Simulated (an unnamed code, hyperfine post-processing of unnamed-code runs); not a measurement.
# LiFeP2O7: working out a paramagnetic 31P shift

A spin-polarised calculation (DFT, PBEsol+U, plane-wave PAW, default files (PAW set soft_2), collinear spin, scalar-relativistic; the unnamed code) with all Fe moments parallel (S = 2.5 each) puts a spin density ρ↑ − ρ↓ of 0.2379 e/Å³, counted along the moments, at one P nucleus (3 Fe through links of 118° (1) and 132 to 134° (2)). Take g = 2, spin-only moments and Θ = 0 K (a pure Curie law); γ/2π of 31P is 17.2515 MHz/T.

**Task.** Find the contact field, the hyperfine constant and the contact shift at 330 K and 290 K, supposing that the crystal is a paramagnet with these local moments at both.

1. A spin density ρ_s carries a moment density μB ρ_s, and the contact field is B_c = (2μ₀/3) μB ρ_s. For 1 e/Å³ that is 7.769 T, so B_c = 1.848 T.

2. With H = A S·I summed over the ions, A = γB_c/(2πS) = 17.2515 × 1.848 / 2.5 = 12.8 MHz.

3. In a field B0 the paramagnet reaches only a fraction of saturation, M/M_sat = g μB (S + 1) B0 / [3 k_B (T − Θ)]. At 330 K this is 4.7495e-03 per tesla, or 2.23 % at 4.7 T.

4. The shift is that fraction of B_c over B0, so B0 drops out: δ = 1.848 × 4.7495e-03 × 10⁶ = 8780 ppm at 330 K.

5. At 290 K it scales by (330 − Θ)/(290 − Θ) = 1.138, to 9990 ppm.

6. The sign says that the spin at the nucleus is parallel to the Fe moments, as where half-filled orbitals delocalise onto the site. Over this level and the 2 others of the session's ladder with the same moment and an open gap (any hybrids aside), the field runs from 1.72 to 1.91 T. Spin flips in this cell gave a rough Θ of -50 K, not relied on, which would scale the first shift by 0.87. Orbital and pseudocontact parts are not included.

Cost of the run (unnamed code, SCF and fields at the nuclei, PBEsol+U, spin-polarised, LiFeP2O7, 22 atoms, k-mesh 4×4×3, cutoff 420 eV): 30 s of wall time on 8 threads of Arm Neoverse V1, shared host.

[Hosts, paths, dates, database ids (printed as entryN), source tags and the programs' standing remarks are cut or masked in the printed files.]
